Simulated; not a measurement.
## Pd (Fm-3m, 1 atom in the cell): heat capacity C_V against temperature, fitted and tested on a withheld row

System: Pd (Fm-3m, 1 atom in the cell), 1 Pd in the cell. Cell as run: a = 2.788, b = 2.788, c = 2.788 Å, angles 60.0, 60.0, 60.0°, 1 atoms. From the study “Pd (Fm-3m, 1 atom in the cell): phonons and vibrational spectra”.

Method: DFT PBE, scalar-relativistic, plane waves, PAW. Settings shared by all rows: cutoff 420 eV, 20×20×20 k-mesh, 4×4×4 q-mesh, Methfessel-Paxton occupations, smearing width 0.2 eV. Some magnetic starts kept moments in single points, but the one carried on lost them, and the others were not relaxed, so the runs shown are non-magnetic; if the real compound is magnetic, its cell and modes can differ much. These are harmonic frequencies at zero temperature: anharmonic shifts, linewidths and thermal expansion are left out.

Harmonic thermodynamic functions per atom, from the density of states. Interpolated from a 4×4×4 q mesh.

The table, with one value held back:

| temperature (K) | heat capacity C_V (J/mol-atom/K) |
| --- | --- |
| 0 | 0.00 |
| 50 | 8.70 |
| 100 | 18.00 |
| 200 | 22.85 |
| 300 | 23.98 |
| 400 | ? |
| 500 | 24.59 |
| 600 | 24.70 |
| 700 | 24.76 |
| 800 | 24.80 |
| 900 | 24.83 |
| 1000 | 24.85 |

What heat capacity C_V should the row at temperature = 400 K hold? Fit a suitable law to the other rows.

**Law.** At high temperature the harmonic heat capacity approaches 3R as C_V = 3R (1 − Θ²/20T² + b/T⁴), a parabola in 1/T², with Θ the second-moment Debye temperature. Only rows above 0.85 × 3R are used. In symbols, C_V = c0 + c1 w + c2 w², w = 10⁴/T², with heat capacity C_V in J/mol-atom/K.

**Fit.** Least squares on 8 rows gives c0 = 24.9395, c1 = -8.8344 and c2 = 1.9019.

| temperature (K) | w | computed | fit | computed − fit |
| --- | --- | --- | --- | --- |
| 200 | 0.25 | 22.85 | 22.850 | 0.000 |
| 300 | 0.11111 | 23.98 | 23.981 | -0.001 |
| 500 | 0.04 | 24.59 | 24.589 | 0.001 |
| 600 | 0.027778 | 24.70 | 24.696 | 0.004 |
| 700 | 0.020408 | 24.76 | 24.760 | 0.000 |
| 800 | 0.015625 | 24.80 | 24.802 | -0.002 |
| 900 | 0.012346 | 24.83 | 24.831 | -0.001 |
| 1000 | 0.01 | 24.85 | 24.851 | -0.001 |

The intercept, 24.94, stands against 3R = 24.94 J/(mol K). From the linear term, Θ = √(−20 × 10⁴ c1 / c0) = 266 K.

**Prediction.** At temperature = 400 K, w = 0.0625, so the law predicts 24.395 J/mol-atom/K. The computed value is 24.39 J/mol-atom/K, within one unit of its last digit of the prediction. The row lies between fitted rows, so this is an interpolation. The miss is of the size of the rounding of the printed values.

Measured cost: 2.1 min on 4 threads of Arm Neoverse V2, shared host (DFPT phonons, PBE, Pd, 1 atom, k-mesh 20×20×20, cutoff 420 eV, q-mesh 4×4×4).

[Hosts, paths, dates, database ids (printed as entryN), source tags and the programs' standing remarks are cut or masked in the printed files.]
